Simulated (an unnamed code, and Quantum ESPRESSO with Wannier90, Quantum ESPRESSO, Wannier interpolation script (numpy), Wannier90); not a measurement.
# MnSe in the unnamed code and in Quantum ESPRESSO with Wannier90

The same cell of MnSe goes through two programs. Which numbers are robust?

Calculated with the unnamed code, and Quantum ESPRESSO with Wannier90; PBE, plane waves, spinors with spin–orbit coupling; Wannier interpolation.

The database entry behind the starting cell is an old determination (1938), so it need not match the best structure at ambient conditions.

## 1. Starting point

It takes space group F-43m (No. 216, cubic). Conventional cell: a = 5.820 Å, b = 5.820 Å, c = 5.820 Å, α = 90.00°, β = 90.00°, γ = 90.00°. Nearest to Mn lie 4 Se at 2.52 Å. Nearest to Se lie 4 Mn at 2.52 Å. Farther neighbours and most contacts between anions are not listed.

The cell is taken from the Crystallography Open Database. 

## 2. The state with spin–orbit coupling, the unnamed code

Anomalous and spin Hall currents need spin–orbit coupling here, so the states are spinors from the start. The run fixes the density and the energy scale for the windows of the Wannier step. With the coupling on, the direction of the moments lowers the symmetry and decides which components may be finite. A path through the zone is solved too, as a test for the model.

Starting order: parallel moments, majority spin along (0.00, 1.00, 0.00).

File input.yaml:

```yaml
crystal:
  lattice:
    - [0.0, 2.91, 2.91]
    - [2.91, 0.0, 2.91]
    - [2.91, 2.91, 0.0]
  atoms:
    - { symbol: Mn, position: [0.0, 0.0, 0.0], spin: 4.5, spin_axis: [0.0, 1.0, 0.0] }
    - { symbol: Se, position: [0.25, 0.25, 0.25] }
kpoints:
  mp_grid: { grid: [6, 6, 6] }
  band_path:
    path:
      - [0.0, 0.0, 0.0]
      - [-0.5, -0.5, 0.0]
      - [-0.375, -0.375, 0.25]
      - [-0.375, 0.0, 0.375]
      - [0.0, 0.0, 0.0]
      - [0.0, 0.0, 0.5]
    npoints: 15
scf:
  occupations: { method: fermi_dirac, width: 0.05 }
  n_extra_bands: 9
  max_iter: 120
hamiltonian:
  xc: pbe
  pseudopotentials: { kind: nc_fr }
magnetization:
  noncollinear: true
  spin_orbit: true
basis:
  ecutwfc: 1040.0
output:
  write_bands: true
  eigenvalues: true
checkpoint:
  write: ck
```

On the command line:

```
dft run input.yaml --threads 2 --pin off --max-ram 6144MiB --backend cpu --events-out ev --progress --plain --runs-dir out
```

Numbers of over 12 decimals in the logs are rounded to 6 here.

Log:

```text
Warning: basis.ecutwfc = 1040 eV is below the records' recommended 1306.14654 eV, and the density's cutoff is lower with it unless basis.ecutrho_ratio is high enough to keep the records' density cutoff: compare with a run at a higher cutoff
scf.n_extra_bands = 9 over 31 filled bands (N_el = 31.0): the run solves 40 bands
Engine: dft, aarch64-unknown-linux-gnu
Pseudopotentials: kind: nc_fr
[...]
k-point 0: bands = [... 27 lower, 5.7148, 8.7683, 8.8591, 8.9434, 9.2588, 9.4466, 9.4496, 10.2198, ... 5 higher]
  k-point 1: bands = [... 27 lower, 5.6956, 7.4173, 8.5303, 8.6257, 9.3949, 9.4079, 10.4816, 10.5369, ... 5 higher]
  k-point 2: bands = [... 27 lower, 5.7165, 6.0279, 8.0230, 8.1080, 9.4211, 9.4408, 9.8332, 10.9115, ... 5 higher]
  k-point 40: bands = [... 27 lower, 5.3850, 5.4703, 5.9140, 6.5793, 8.6607, 9.2088, 9.7155, 9.9490, ... 5 higher]
[key lines of the parts left out:]
SCF converged after 11 iterations
Magnetization: |M| = 4.9281 μB,  M = (+0.0000, +4.9281, +0.0000) μB
Free energy (F): -6262.547176 eV
Fermi energy:    8.634424 eV
```

It took 56 s on 2 threads of Arm Neoverse V2, shared host; peak memory 0.77 GiB.

This step gave:

```yaml
fermi_energy: 8.634 eV
magnetization: 4.928 μB
```

The run ends ferromagnetic, in the typed pattern.

The cutoff lies under the one recommended for these potentials, to save time; total energies need not be converged at it.

## 3. Overlaps and projections

The dense sums are done on a tight-binding model made from this coarse mesh. The frozen window covers the Fermi energy, where the model has to be best; the outer window reaches high to give the trial orbitals states to project on.

Trial orbitals: Mn 4s, Mn 3d, Se 4s and Se 4p (20 spinor functions). The windows are counted from the Fermi energy of the run before: outer to 10.3 eV above it, frozen to 2.5 eV.

input.yaml, the sections that differ from step 2:

```yaml
kpoints:
  mp_grid: { grid: [6, 6, 6] }
checkpoint:
  read: ck
  post_process_only: true
output:
  wannier:
    kmesh: [4, 4, 4]
    projections:
      - { species: Mn, l: s, shell: 4 }
      - { species: Mn, l: d, shell: 3 }
      - { species: Se, l: s, shell: 4 }
      - { species: Se, l: p, shell: 4 }
    seedname: w
    disentanglement:
      window: [-5.51, 18.96]
      frozen_window: [-5.51, 11.16]
      conv_tol: 1.0e-07
      mix: 0.5
    minimise: true
    conv_tol: 1.0e-05
    max_iter: 1500
    write_tb: true
    ahc: { kmesh: [16, 16, 16], sigma_tolerance_s_per_cm: 10.0 }
# crystal, scf, hamiltonian, magnetization, basis: as in step 2
```

Log:

```text
[...]
Crystal: 2 atoms, lattice volume = 49.284 Å³
Basis set: ecut = 1040 eV, 3719 PW (Γ)
Bands: 40, of which v1, the nominal top of the filled ones, is band 31 counted from 1 (30 counted from 0)
Symmetry: 4 space group operations + 4 with time reversal
[...]
k-points: 41 of 216 (time reversal used)
Projection manifold: j_resolved (fully-relativistic pseudo-atomic orbitals)
[...]
WARN: <dir> 154 periodic images of 152 elements of H(R) lie 4.88e-4 to 1.95e-3 Å beyond their element's nearest image, near the 9.77e-4 Å window within which an element is shared among its images; whether they share it moves the interpolated H(k) by 1.6e-1 eV (Frobenius norm, root mean square over the Brillouin zone); at the model's own mesh points H(k) does not change
[key lines of the parts left out:]
Magnetization: |M| = 4.9281 μB,  M = (+0.0000, +4.9281, -0.0000) μB
Free energy (F): -6262.547176 eV
Fermi energy:    8.634424 eV
```

The job ended after 61 s (2 threads; peak memory 0.7 GiB).

Numbers from this step:

```
gauge-invariant spread                         : 22.86 Å²
total spread                                   : 27.67 Å²
line searches of the spread                    : 49
subspace iterations                            : 71
mean miss of frozen states between mesh points : 0.01050 eV
```

The run warns that some states missed the solver's threshold; the test on the path below shows whether that reached the model.

## 4. Berry-phase sums

The Berry curvature peaks sharply where spin–orbit coupling splits states near the Fermi energy, so the sum is repeated on finer meshes, and a temperature smooths the occupation step.

A script picks the subspace from the projections, lowers the spread by a short descent, and takes spin and orbital operators from the orthonormalised projections. Pairs of states closer than 0.02 eV are damped in the spin and orbital sums (the key broadening serves the optics alone). Meshes are rounded to multiples of the Wannier mesh, and the results are averaged over the point group, which imposes its zeros and equalities. The tops of the windows are set anew from the energies on the Wannier mesh. Vectors are given as (σ_yz, σ_zx, σ_xy). The axis is that of the majority spin, which the programs print as a positive magnetization (up less down electrons); the magnetic moment of electrons points against their spin, so papers that count along it give the other sign.

File berry.in:

```
seed = w
model = projections
fermi_energy = 8.63442
temperature = 300
threads = 2
electrons = 13
moments = -0.000 4.081 -0.000  0.000 0.177 0.000
meshes = 24 24 24  48 48 48  76 76 76
reduce_mesh = true
outer_window = -5.51 18.37
frozen_window = -5.51 11.56
subspace_iterations = 15
spread_steps = 150
start = atomic
broadening = 0.2
plane = -0.0 -0.5 -0.5  0 1 0  0 0 1
plane_points = 61
node_window = 0.2
node_mesh = 14
tight_binding_limit = true
bands_file = bands.tsv
path = 0 0 0  -0.5 -0.5 0  -0.375 -0.375 0.25  -0.375 -0 0.375  0 0 0  0 0 0.5
check_window = 1.5
```

On the command line:

```
python berry.py berry.in
```

Log:

```text
Wannier interpolation of Berry-phase quantities

 bands 47, functions 20, k-points 64 (4 4 4), neighbours 8
 states in the outer window: 23 to 28; frozen: 17 to 19
 subspace: Omega_I = 23.9142 A^2 after 15 iterations; least singular value of the projections 8.28e-11; spread descent 150 steps; share on the trial orbitals 0.9790
 total spread 32.0569 A^2
   n      centre (A)                     spread (A^2)
   1   -0.0024    0.0002    0.0001     4.2944
   2    0.0037    0.0010    0.0017     4.5966
   3    0.0000    0.0000    0.0000     0.8016
   4    0.0000    0.0000    0.0000     0.8010
   5    0.0002   -0.0001    0.0001     0.8598
   6   -0.0002   -0.0001    0.0001     0.8596
[...]
sums are averaged over 8 operations of the point group (4 with time reversal)
 Fermi level of the model for 13 electrons at 300 K: 8.6477 eV (+13 meV from the typed one)

 bands on the path within 1.5 eV of the Fermi level: miss against the run's own, r.m.s. 26.4 meV, largest 218 meV (715 levels)
 model ready after 7 s

 anomalous Hall conductivity at the Fermi level (S/cm)
   mesh            T = 0: yz          zx          xy    |  T: yz          zx          xy       seconds   points summed
   24   24   24          0.0       -25.5         0.0  |         0.0       -33.4         0.0       4.4     13824
   48   48   48          0.0       -29.6         0.0  |         0.0       -29.1         0.0       5.3     16768
   76   76   76          0.0       -19.8         0.0  |         0.0       -26.3         0.0      19.1     61120
 mesh 24 24 24: spin Hall z:xy x:yz y:zx       3.7       0.4      16.2; orbital     -68.9      -2.8     -19.0; Nernst   0.000   0.347   0.000
 mesh 48 48 48: spin Hall z:xy x:yz y:zx       3.0      -0.5      14.7; orbital     -70.4      -0.6     -18.8; Nernst   0.000   0.329   0.000
 mesh 76 76 76: spin Hall z:xy x:yz y:zx       3.0      -0.4      14.8; orbital     -70.9      -0.5     -18.6; Nernst   0.000   0.222   0.000
 without the off-diagonal position elements, mesh 48 48 48, at T:         0.0       -30.6         0.0
 largest part removed by the averaging on the shifted mesh 24 24 24 (noise of model and mesh): ahc 0, shc 1, ohc 7

 at the Fermi level, T = 300 K: states below 13.000, density of states 0.906 /eV a cell
 anomalous Nernst conductivity yz zx xy (A/(m K)):     0.000     0.222     0.000
 plasma energies xx yy zz (eV):    1.074    1.086    1.074
 spin moment of the model (muB):    0.000    4.885    0.000
 orbital moment about the atoms (muB):   0.0000   0.0182   0.0000
 spin Hall conductivity ((hbar/e) S/cm); rows current, columns field
   x         0.0        0.0        0.0
             0.0        0.0       -0.4
             0.0       -3.0        0.0
   y         0.0        0.0      -14.8
             0.0        0.0        0.0
            14.8        0.0        0.0
   z         0.0        3.0        0.0
             0.4        0.0        0.0
             0.0        0.0        0.0
 orbital (atom-centred) Hall conductivity ((hbar/e) S/cm); rows current, columns field
   x         0.0        0.0        0.0
             0.0        0.0       -0.5
             0.0       70.9        0.0
   y         0.0        0.0       18.6
             0.0        0.0        0.0
           -18.6        0.0        0.0
   z         0.0      -70.9        0.0
             0.5        0.0        0.0
             0.0        0.0        0.0
 Berry curvature dipole D_ab:   0.0048   0.0000   0.0000   0.0000   0.0000   0.0000   0.0000   0.0000  -0.0048

[...]
curvature map on 61 x 61 points: largest |Omega| x y z (A^2)      171.2      125.7      160.5

 touching points of neighbouring bands within 0.2 eV: 1 found (0 s; the search isn't exhaustive)
    k (fractional)              lower band  E-EF (eV)  Chern number
   0.0258  -0.0002   0.0256       11       0.103       -1

 done after 40 s
```

The job ended after 40 s (2 threads; peak memory 0.16 GiB).

The model follows the run's bands within 1.5 eV of the Fermi energy to 26 meV r.m.s. and 218 meV at worst, inside the 50 and 400 meV that were set as limits.

On the meshes from coarse to fine the Hall conductivity along the spin axis at 300 K reads -33, -29 and -26 S/cm. The value is small, and the last step changes it by about 3.

On the meshes from coarse to fine the spin Hall component y:zx at 300 K reads 16, 15 and 15 (hbar/e) S/cm. The value is small.

T = 300 K, mesh [76, 76, 76]. The anomalous Hall conductivity, zx by shift of the Fermi energy, zero at the neutral filling:

```tsv
shift of the Fermi energy (eV)	anomalous Hall conductivity, zx (S/cm)
-1.50	-139
-1.35	-185
-1.20	-250
-1.05	-344
-0.95	-398
-0.80	-160
-0.65	-18.5
-0.50	3.6
-0.35	7.3
-0.20	5.7
-0.05	-12.3
0.00	-26.3
0.05	-40.4
0.20	-94.5
0.35	-90.2
0.50	-194
0.65	-511
0.80	-447
0.95	430
1.05	388
1.20	89.4
1.35	91.2
1.50	194
```

T = 300 K, mesh [76, 76, 76]. Table of spin Hall conductivity, y:zx by shift of the Fermi energy, zero at the neutral filling:

shift of the Fermi energy (eV), spin Hall conductivity, y:zx ((hbar/e) S/cm) and a bar from the least value:
```
    -1.50         69 #####################
    -1.35         91 #######################
    -1.20        124 #########################
    -1.05        169 ############################
    -0.95        192 ##############################
    -0.80         84 ######################
    -0.65         19 #################
    -0.50          8 #################
    -0.35          6 #################
    -0.20          6 #################
    -0.05         12 #################
     0.00         15 #################
     0.05         17 #################
     0.20          6 #################
     0.35        -38 #############
     0.50        -86 ##########
     0.65       -224 
     0.80       -151 #####
     0.95        169 ############################
     1.05        163 ############################
     1.20         47 ####################
     1.35         45 ###################
     1.50         93 #######################
```

## 5. SCF on spinors, Quantum ESPRESSO

The second program starts from the same cell and the same pattern of moments (typed as fractions of the valence charge, somewhat larger).

Starting order: parallel moments, majority spin along (0.00, 1.00, 0.00).

File scf.in:

```
&control
  calculation = 'scf', prefix = 'w', outdir = './tmp', pseudo_dir = './pseudo'
/
&system
  ibrav = 0, nat = 2, ntyp = 2
  ecutwfc = 98
  occupations = 'smearing', smearing = 'fd', degauss = 0.003675
  nbnd = 41
  noncolin = .true., lspinorb = .true.
  starting_magnetization(1) = 0.450, angle1(1) = 90.0000, angle2(1) = 90.0000
/
&electrons
  conv_thr = 1e-09, mixing_beta = 0.4, mixing_mode = 'plain', electron_maxstep = 100
/
CELL_PARAMETERS angstrom
 0.00000000 2.91000000 2.91000000
 2.91000000 0.00000000 2.91000000
 2.91000000 2.91000000 0.00000000
ATOMIC_SPECIES
 Mn 1.0 Mn.upf
 Se 1.0 Se.upf
ATOMIC_POSITIONS crystal
 Mn 0.00000000 0.00000000 0.00000000
 Se 0.25000000 0.25000000 0.25000000
K_POINTS automatic
 4 4 4 0 0 0
```

On the command line:

```
OMP_NUM_THREADS=1 mpirun -n 2 pw.x -nk 2 -in scf.in > scf.out
```

Log:

```text
[excerpt: banner, timings and solver notes left out]
Program PWSCF v.7.5 starts
     bravais-lattice index     =            0
     lattice parameter (alat)  =       7.7769  a.u.
     unit-cell volume          =     332.5872 (a.u.)^3
     number of atoms/cell      =            2
     number of atomic types    =            2
     number of electrons       =        31.00
     number of Kohn-Sham states=           41
[...]
Called by *egterg:
     Called by h_psi:
     General routines
     Parallel routines
=------------------------------------------------------------------------------=
   JOB DONE.
=------------------------------------------------------------------------------=
=------------------------------------------------------------------------------=
   JOB DONE.
=------------------------------------------------------------------------------=
[key lines of the parts left out:]
total magnetization       =    -0.00     4.90     0.00 Bohr mag/cell
!    total energy              =    -460.29435126 Ry
the Fermi energy is     8.6248 ev
convergence has been achieved in  11 iterations
```

Numbers from this step:

* Fermi energy: 8.625 eV
* magnetization: 0, 4.9, 0 μB
* absolute magnetization: 4.9 μB

The run ends ferromagnetic, in the typed pattern.

## 6. Non-self-consistent run

This interface needs every point of a uniform mesh, without symmetry, and many empty states for the outer window.

File nscf.in:

```
&control
  calculation = 'nscf', prefix = 'w', outdir = './tmp', pseudo_dir = './pseudo', verbosity = 'low'
/
&system
  ibrav = 0, nat = 2, ntyp = 2
  ecutwfc = 98
  occupations = 'smearing', smearing = 'fd', degauss = 0.003675
  nbnd = 50
  noncolin = .true., lspinorb = .true.
  starting_magnetization(1) = 0.450, angle1(1) = 90.0000, angle2(1) = 90.0000
  nosym = .true., noinv = .true.
/
&electrons
  conv_thr = 1e-09, mixing_beta = 0.4, mixing_mode = 'plain', electron_maxstep = 100, diago_full_acc = .true.
/
CELL_PARAMETERS angstrom
 0.00000000 2.91000000 2.91000000
 2.91000000 0.00000000 2.91000000
 2.91000000 2.91000000 0.00000000
ATOMIC_SPECIES
 Mn 1.0 Mn.upf
 Se 1.0 Se.upf
ATOMIC_POSITIONS crystal
 Mn 0.00000000 0.00000000 0.00000000
 Se 0.25000000 0.25000000 0.25000000
K_POINTS crystal
64
 0.0000000000 0.0000000000 0.0000000000 0.01562500
 0.0000000000 0.0000000000 0.2500000000 0.01562500
 0.0000000000 0.0000000000 0.5000000000 0.01562500
 ... (the rest of the uniform mesh)
```

On the command line:

```
OMP_NUM_THREADS=1 mpirun -n 2 pw.x -nk 2 -in nscf.in > nscf.out
```

Log:

```text
[excerpt: banner, timings and solver notes left out]
[banner, memory and clock lines left out]
     bravais-lattice index     =            0
     lattice parameter (alat)  =       7.7769  a.u.
     unit-cell volume          =     332.5872 (a.u.)^3
     number of atoms/cell      =            2
     number of atomic types    =            2
     number of electrons       =        31.00
     number of Kohn-Sham states=           50
     kinetic-energy cutoff     =      98.0000  Ry
     charge density cutoff     =     392.0000  Ry
[...]
-37.5603 -37.2081  -5.0715  -4.8600   3.4325   3.9504   3.9875   4.4814
     5.1972   5.2150   5.5996   5.7107   6.6744   8.2840   8.3736   9.3905
     9.4077  10.2309  10.9048  11.1630  11.1884  11.8368  14.2991  14.5970
    14.6328  15.0875  15.6761  15.7057  18.0866  18.0955  18.3947  19.0027
    19.0123  19.2724
     the Fermi energy is     8.6248 ev
     (compare with:     8.6248 eV, computed in scf)
     XML data file, pseudopotentials, collected wavefunctions
```

## 7. Overlaps, projections and spin matrices

Overlaps between neighbouring points give spreads and the position operator; the spin matrices serve the spin current.

File pw2wan.in:

```
&inputpp
  outdir = './tmp', prefix = 'w', seedname = 'w'
  write_mmn = .true., write_amn = .true., write_spn = .true., spn_formatted = .true.
/
```

On the command line:

```
OMP_NUM_THREADS=1 mpirun -n 2 pw2wannier90.x -in pw2wan.in > pw2wannier90.out
```

Log:

```text
[excerpt: banner, timings and solver notes left out]
[banner, memory and clock lines left out]
     Reading nscf_save data
     ./tmp/w.save/
     IMPORTANT: XC functional enforced from input :
     Exchange-correlation= PBE
                           (   1   4   3   4   0   0   0)
     Any further DFT definition will be discarded
     Please, verify this is what you really want
     Reading collected, re-writing distributed wavefunctions
      Spin CASE ( non-collinear )
  Wannier mode is: standalone
  -----------------
  *** Reading nnkp
  -----------------
[...]
0.000000    0.000000    0.000000  2  1  1    1.000000
[... cut ...]
  *** Compute  A projections
  Number of local k points =       64
  AMN calculated
  ---------------
  *** Compute  M
  ---------------
  Number of local k points =       64
  MMN calculated
  ------------------
  *** Compute  Spin
  ------------------
  Number of local k points =       64
  SPIN calculated
  *** Orbital terms are not computed
  *** SHC terms are not computed
  ----------------
  *** Write bands
  ----------------
  *** Plot info is not printed
  *** Parity info is not printed
  ------------
  *** Stop pp
  ------------
     Internal routines:
     Internal routines:
```

[end of part 1 of 2]

[Logs and program files are shortened in this print: banners, set-up blocks, solver, clock and traceback lines can be left out without a mark of their own.]

[Logs are printed without paths, hosts, clocks, repeated set-up lines and the standing remarks that a program may print on its own settings, such as how far it seeks lower states.]

[Hosts, paths, dates, database ids (printed as entryN), source tags and the programs' standing remarks are cut or masked in the printed files.]

[Where a cell is said to come from a database of computed structures, the database is the Materials Project.]

[Lattice constants of own cells that a recipe calls measured were typed without a cited source.]
